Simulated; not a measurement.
**B_Al in AlBO3 (R-3c): charge-transition levels and formation energies**

Charge states of B_Al in AlBO3 (R-3c), set against the band edges. Model: a cell of 80 host atoms with 1 Al taken out and 1 B put in.

Method: place-levels on HSE06 runs: charge-transition levels and formation energies with image-charge correction and potential alignment at the atomic sites.

In doubt: the hybrid run may have settled on a false gap or state (in some of the runs), so the values of those runs are not to be relied on.

### 1. The structure

The cell holds 80 atoms: 15 Al, 17 B and 48 O. Cell: a = 10.516 Å, b = 10.516 Å, c = 10.516 Å, α = 50.4°, β = 50.4°, γ = 50.4°. It derives from AlBO3 (space group R-3c). Nearest the centre at fractional (0.500, 0.500, 0.500): B71 at 0.00 Å, O16 at 1.93 Å, O30 at 1.93 Å, O57 at 1.93 Å, O69 at 1.93 Å, O45 at 1.93 Å, O38 at 1.93 Å, B53 at 2.83 Å.

Structure file:

```xyz
80
Lattice="4.4753 2.5838 9.1583 -4.4753 2.5838 9.1583 0.0000 -5.1676 9.1583" Properties=species:S:1:pos:R:3 pbc="T T T"
Al    0.0000    0.0000    0.0000
Al    0.0000    0.0000    6.8687
B     0.0000    0.0000    3.4343
B     0.0000    0.0000   10.3030
O    -1.5468    0.0953    8.0135
O     0.8560    1.2919    8.0135
O    -0.6908    1.3872    5.7239
O     1.5468   -0.0953    5.7239
O    -0.8560   -1.2919    5.7239
O     0.6908   -1.3872    8.0135
Al    0.0000   -2.5838    4.5791
Al    0.0000   -2.5838   11.4478
B     0.0000   -2.5838    8.0135
B     0.0000   -2.5838   14.8822
O    -1.5468   -2.4885   12.5926
O     0.8560   -1.2919   12.5926
O    -0.6908   -1.1966   10.3030
O     1.5468   -2.6791   10.3030
O    -0.8560   -3.8757   10.3030
O     0.6908   -3.9711   12.5926
Al   -2.2377    1.2919    4.5791
Al   -2.2377    1.2919   11.4478
B    -2.2377    1.2919    8.0135
B    -2.2377    1.2919   14.8822
O    -3.7845    1.3872   12.5926
O    -1.3817    2.5838   12.5926
O    -2.9285    2.6791   10.3030
O    -0.6908    1.1966   10.3030
O    -3.0936    0.0000   10.3030
O    -1.5468   -0.0953   12.5926
Al   -2.2377   -1.2919    9.1583
Al   -2.2377   -1.2919   16.0270
B    -2.2377   -1.2919   12.5926
B    -2.2377   -1.2919   19.4613
O    -3.7845   -1.1966   17.1717
O    -1.3817    0.0000   17.1717
O    -2.9285    0.0953   14.8822
O    -0.6908   -1.3872   14.8822
O    -3.0936   -2.5838   14.8822
O    -1.5468   -2.6791   17.1717
Al    2.2377    1.2919    4.5791
Al    2.2377    1.2919   11.4478
B     2.2377    1.2919    8.0135
B     2.2377    1.2919   14.8822
O     0.6908    1.3872   12.5926
O     3.0936    2.5838   12.5926
O     1.5468    2.6791   10.3030
O     3.7845    1.1966   10.3030
O     1.3817    0.0000   10.3030
O     2.9285   -0.0953   12.5926
Al    2.2377   -1.2919    9.1583
Al    2.2377   -1.2919   16.0270
B     2.2377   -1.2919   12.5926
B     2.2377   -1.2919   19.4613
O     0.6908   -1.1966   17.1717
O     3.0936    0.0000   17.1717
O     1.5468    0.0953   14.8822
O     3.7845   -1.3872   14.8822
O     1.3817   -2.5838   14.8822
O     2.9285   -2.6791   17.1717
Al    0.0000    2.5838    9.1583
Al    0.0000    2.5838   16.0270
B     0.0000    2.5838   12.5926
B     0.0000    2.5838   19.4613
O    -1.5468    2.6791   17.1717
O     0.8560    3.8757   17.1717
O    -0.6908    3.9711   14.8822
O     1.5468    2.4885   14.8822
O    -0.8560    1.2919   14.8822
O     0.6908    1.1966   17.1717
B     0.0000    0.0000   13.7374
Al    0.0000    0.0000   20.6061
B     0.0000    0.0000   17.1717
B     0.0000    0.0000   24.0404
O    -1.5468    0.0953   21.7509
O     0.8560    1.2919   21.7509
O    -0.6908    1.3872   19.4613
O     1.5468   -0.0953   19.4613
O    -0.8560   -1.2919   19.4613
O     0.6908   -1.3872   21.7509
```

Known beforehand: the electronic dielectric constant, (3.35, 3.35, 3.06), and the static one, (8.63, 8.63, 8.51), computed on the host (DFPT, PBEsol).

The cell's shortest repeat is 9.0 Å.

### 2. The runs of each charge state

Levels follow from differences of total energies between charge states, each relaxed by itself.

Each atom starts 0.05 Å or so off its site in a random direction: a symmetric start keeps its symmetry, and would miss off-centre moves and Jahn–Teller distortions. Forces are taken at one point at (¼, ¼, ¼). The cell holds 1 electron more than the neutral one, with a uniform background that keeps it neutral on the whole. The electron count is odd, so at least one spin is unpaired; this run locks the moment at 1 μB.

One state's input; the others differ in charge, spin, start and seed, and in occupations where the table says so.

qm1_M1.relax/input.yaml reads:

```yaml
crystal:
  lattice:
    - [2.23765212, 1.29190906, 4.57913253]
    - [-2.23765212, 1.29190906, 4.57913253]
    - [0.0, -2.58381811, 4.57913253]
  atoms:
    - { symbol: Al, position: [0.0, 0.0, 0.0] }
    - { symbol: Al, position: [0.5, 0.5, 0.5] }
    - { symbol: B, position: [0.25, 0.25, 0.25] }
    - { symbol: B, position: [0.75, 0.75, 0.75] }
    - { symbol: O, position: [0.25, 0.941263, 0.558737] }
    - { symbol: O, position: [0.941263, 0.558737, 0.25] }
    - { symbol: O, position: [0.441263, 0.75, 0.058737] }
    - { symbol: O, position: [0.75, 0.058737, 0.441263] }
    - { symbol: O, position: [0.058737, 0.441263, 0.75] }
    - { symbol: O, position: [0.558737, 0.25, 0.941263] }
  supercell: [2, 2, 2]
  defects: [{ substitution: { at: 70, symbol: B } }]
total_charge: -1
basis:
  ecutwfc: 420
  xc_grid: 2
hamiltonian:
  xc: pbesol
kpoints:
  mp_grid: { grid: [1, 1, 1], shift: [0.25, 0.25, 0.25] }
magnetization:
  spin_polarized: true
  initial_magnetization: 1
  spin_locking: { lock_magnetization: hard }
scf:
  occupations: { method: fixed }
  max_iter: 80
output:
  forces: true
  charged_corrections:
    epsilon: [3.35, 3.35, 3.06]
    static_epsilon: [8.63, 8.63, 8.51]
    defect_position: [0.5, 0.5, 0.5]
relax:
  f_tol: 0.02
  max_steps: 60
  random_displacement: { amplitude: 0.05, seed: 1299 }
checkpoint:
  write: "../qm1_M1.relax.run"
  compress: false
  write_wavefunctions: true
  write_every: 100000
```

Run with:

```console
$ dft run input.yaml --threads 32 --pin off --max-ram 84787MiB --backend cuda --events-out ev --progress --plain --runs-dir out --max-vram 78GiB
```

Exact exchange opens the gap and lessens the self-interaction that spreads bound carriers; this run is a single point that starts from the saved hybrid relaxation.

The run of this state that the levels use, under HSE06:

qm1_M1.hyb/input.yaml reads:

```yaml
crystal:
  checkpoint: "../qm1_M1.hrelax.run"
  host: checkpoint
total_charge: -1
basis:
  ecutwfc: 420
  xc_grid: 2
hamiltonian:
  xc: hse06
kpoints:
  mp_grid: { grid: [1, 1, 1] }
magnetization:
  spin_polarized: true
  initial_magnetization: 1
  spin_locking: { lock_magnetization: hard }
scf:
  occupations: { method: fixed }
  max_iter: 80
output:
  forces: true
  charged_corrections:
    epsilon: [3.35, 3.35, 3.06]
    static_epsilon: [8.63, 8.63, 8.51]
    defect_position: [0.5, 0.5, 0.5]
  eigenvalues: true
  eigenstates: { localisation: true }
  efg: {}
checkpoint:
  read: "../qm1_M1.hrelax.run"
  write: "../qm1_M1.hyb.run"
  compress: false
  write_wavefunctions: false
  write_every: 100000
```

Relaxations under PBEsol at one point at (¼, ¼, ¼); times on 1 × NVIDIA GB200 with 32 threads of Arm Neoverse V2, shared host:

| charge | moment (μB) | occupations | outcome | steps | largest displacement against the far atoms (Å) | time |
| --- | --- | --- | --- | --- | --- | --- |
| −1 | 1 | fixed | converged | 15 | 1.37 | 12 s |
| 0 | 0 | fixed | converged | 9 | 0.95 | 5.6 s |
| +1 | 1 | fixed | converged | 12 | 0.87 | 12 s |

Relaxations under HSE06 at the zone centre alone; times on 1 × NVIDIA GB200 with 32 threads of Arm Neoverse V2, shared host:

| charge | moment (μB) | occupations | outcome | steps | largest displacement against the far atoms (Å) | time |
| --- | --- | --- | --- | --- | --- | --- |
| −1 | 1 | fixed | converged | 5 | 1.39 | 25 s |
| 0 | 0 | fixed | converged | 5 | 0.97 | 16 s |
| +1 | 1 | fixed | converged | 13 | 0.93 | 68 s |

Single points under HSE06 at the zone centre alone; times on 1 × NVIDIA GB200 with 32 threads of Arm Neoverse V2, shared host:

| charge | moment (μB) | occupations | outcome | time |
| --- | --- | --- | --- | --- |
| −1 | 1 | fixed | converged | 13 s |
| 0 | 0 | fixed | converged | 4.7 s |
| +1 | 1 | fixed | converged | 11 s |

Distances (Å) from B71 to the nearest atoms after relaxation with HSE06:

```
charge  moment (μB)      1.      2.      3.      4.      5.      6.
    −1            1  O 1.46  O 1.46  O 1.46  B 1.89  O 2.52  O 2.52
     0            0  O 1.40  O 1.40  O 1.40  B 2.55  B 2.55  B 2.55
    +1            1  O 1.39  O 1.41  O 1.41  B 2.20  O 2.32  B 2.37
```

### 3. place-levels, HSE06

A charged cell interacts with its images and the background, and its potential has another zero than the host's. place-levels removes the first by a point-charge model, screened by the static dielectric constant since the ions have relaxed around the charge, and the second by comparing potentials at atoms far from the defect.

The host is a run of the defect-free crystal in the same cutoffs, grids and k-points, so that basis and sampling errors cancel in part in the differences. The host is run in a cell of 10 atoms on a matching mesh. Its band edges are searched through the zone by a band path, so the gap is smaller than, or equal to, that on the mesh. Chemical potentials are energies per atom of Al (fcc) and B (alpha-rhombohedral (B12)), run with the same functional and cutoff.

levels.hyb.yaml reads:

```yaml
host:
  run: host.hyb.run
states: [qm1_M1.hyb.run, q0.hyb.run, qp1_M1.hyb.run]
geometry_from:
  qm1_M1.hyb.run: qm1_M1.hrelax.run
  q0.hyb.run: q0.hrelax.run
  qp1_M1.hyb.run: qp1_M1.hrelax.run
  host.hyb.run: host.hrelax.run
chemical_potentials:
  Al:
    energy: -537.828069
    dataset: <sha256 of the dataset>
  B:
    energy: -156.024137
    dataset: "<sha256 of the dataset>"
```

Run with:

```console
$ dft place-levels levels.hyb.yaml -- --threads 32 --pin off --max-ram 84787MiB
```

Numbers of over 12 decimals in the logs are rounded to 6 here.

The program printed:

```text
[... repeated set-up lines and file paths are left out, and long positions are rounded to six places ...]
(+1/0) 0.492 eV above the valence edge, 7.456 eV under the conduction edge
(0/-1) 5.467 eV above the valence edge, 2.481 eV under the conduction edge
formation energy of charge +1: +4.808 eV with the Fermi level at the valence edge
formation energy of charge 0: +5.300 eV with the Fermi level at the valence edge
formation energy of charge -1: +10.767 eV with the Fermi level at the valence edge
  edges by hse06, gap 7.948 eV; the host is sampled to repeats of 8.95 Å
  the defect's cells are sampled to repeats of 8.95 Å, like sampling
  charge +1: -38051.4292 eV with its correction of +0.070 eV, at epsilon [8.63, 8.63, 8.51], aligned at sites: -0.2091 eV, mean over 35 atomic sites at or beyond 4.48 Å from the defect at [0.5000, 0.5000, 0.5000], with +0.000000 for the charge's moments and [...]
  charge 0: +0.213 eV for its dipole among its images, +0.000 omitted
  charge -1: -38033.5953 eV with its correction of +0.624 eV, at epsilon [8.63, 8.63, 8.51], aligned at sites: -0.1898 eV, mean over 35 atomic sites at or beyond 4.48 Å from the defect at [0.5000, 0.5000, 0.5000], with -0.053389 for the charge's moments and [...]
  of the host: a hybrid's levels can ripple along a path where its exchange mesh is coarse, and an extremum then takes the crest, of which none of its warnings tells: converge the edges in the exchange mesh (kpoints.mp_grid)
  of states[2] (qp1_M1.hyb.run): how wide its charge is, is not read beside other atoms or cores, and a band state would take no correction. [...]
  of states[1] (q0.hyb.run): its only k-point is the zone centre, where a defect's energies can be off by tenths of an eV or more: see "From the zone centre to a mesh" in the quickstart; [...]
  of states[0] (qm1_M1.hyb.run): how wide its charge is, is not read beside other atoms or cores, and a band state would take no correction. [...]
```

Wall time 0.19 s (32 threads of Arm Neoverse V2, shared host).

Levels between the charges placed, in eV above the valence top:

```
       gap (eV)  (+1/0)  (0/−1)
HSE06      7.95    0.49    5.47
```

Corrections by state:

| charge | moment (μB) | image terms and alignment (eV) | band filling (eV) | ε used | over the lowest of its charge, as the program ranks them, band filling apart (eV) |
| --- | --- | --- | --- | --- | --- |
| +1 | 1.0 | 0.070 | - | principal values (8.51, 8.63, 8.63) | 0.000 |
| 0 | 0.0 | 0.213 | - | - | 0.000 |
| −1 | 1.0 | 0.624 | - | principal values (8.51, 8.63, 8.63) | 0.000 |

From the program's caveats on the states, each cut to its opening words:

- charge +1 (1 μB), −1 (1 μB): how wide its charge is, is not read beside other atoms or cores, and a band state would take no correction
- charge +1 (1 μB), 0, −1 (1 μB): its only k-point is the zone centre, where a defect's energies can be off by tenths of an eV or more
- charge +1 (1 μB): the far atoms show a dipole or second moment of the defect's charge, for which the correction takes or leaves out 0.167 eV: further moments aren't read, and [...]
- charge +1 (1 μB): its displacements don't fall off away from the defect: farther atoms stand 0.03 Å off the host's places
- charge +1 (1 μB), −1 (1 μB): flagged: stability check not made
- charge 0: its alignment with the host at atomic sites is doubtful: the mean over the far sites moves by +0.0560 eV from their farther parts to their nearer, more than [...]
- charge 0: the far atoms show a dipole or second moment of the defect's charge, for which the correction takes or leaves out 0.213 eV: further moments aren't read, and [...]
- charge 0: its displacements don't fall off away from the defect: farther atoms stand 0.029 Å off the host's places
- charge −1 (1 μB): the far atoms show a dipole or second moment of the defect's charge, for which the correction takes or leaves out 0.209 eV: further moments aren't read, and [...]
- charge −1 (1 μB): its displacements don't fall off away from the defect: farther atoms stand 0.031 Å off the host's places

Chemical potentials of the elements' reference phases, run alike. Formation energy by charge state (elemental references; gap 7.95 eV):

```
charge  at valence top (eV)  at conduction bottom (eV)  correction included (eV)
    +1                 4.81                      12.76                      0.07
     0                 5.30                       5.30                      0.21
    −1                10.77                       2.82                      0.62
```

```
Fermi level (eV)  lowest formation energy (eV)
            0.00                          4.81
            0.72                          5.30
            1.44                          5.30
            2.17                          5.30
            2.89                          5.30
            3.61                          5.30
            4.34                          5.30
            5.06                          5.30
            5.78                          4.98
            6.50                          4.26
            7.23                          3.54
            7.95                          2.82
```

The lowest state changes at 0.49 eV (+1/0) and 5.47 eV (0/−1) above the valence top.

### 4. What came out

| Item | Value |
| --- | --- |
| gap of the host | 7.95 eV (HSE06) |
| level (plus 1/0) | 0.49 eV above the valence top |
| level (0/minus 1) | 5.47 eV above the valence top |
| lowest of the charges placed, just above the valence top (0.02 eV) | +1 |
| lowest of the charges placed, just below the conduction bottom (0.02 eV) | −1 |
| lowest formation energy at mid-gap of the charges run, elemental references | 5.30 eV |

Of the charges placed (−1, 0 and +1), the lowest changes at 0.49 eV (+1/0) and 5.47 eV (0/−1) above the valence top, in a gap of 7.95 eV. Charges above +1 and below −1 were not placed, so these runs say nothing of levels that involve them. States placed: +1 at 1 μB; 0 at 0 μB; −1 at 1 μB. Other spin states or structures, where not listed, weren't placed. At charge −1, 0 and +1 the atom put in ends up to 1.4 Å from its starting place, so the name tells the start alone and the levels can join different sites. The program doubts the alignment of potentials for at least one state, a sign that the cell is small. What this leaves open: sampling at the zone centre alone can move energies of charged and open-shell states by tenths of an eV or more in cells of this size; the images are only 9.0 Å apart; where a gas molecule sets a chemical potential or the host's formation energy, its binding is uncorrected.

[Logs are printed without paths, hosts, clocks, repeated set-up lines and the standing remarks that a program may print on its own settings, such as how far it seeks lower states.]

[Hosts, paths, dates, database ids (printed as entryN), source tags and the programs' standing remarks are cut or masked in the printed files.]

[Where a table of states has a column of steps, it counts the stored structures, which are thinned; the runs took as many ionic steps or more.]

[A defect's name tells the site on which it was built; relaxed atoms can leave that site.]

[For some hosts the program warned that the k-mesh of the response run may be too coarse for force constants and the static dielectric constant; such warnings are not shown here.]
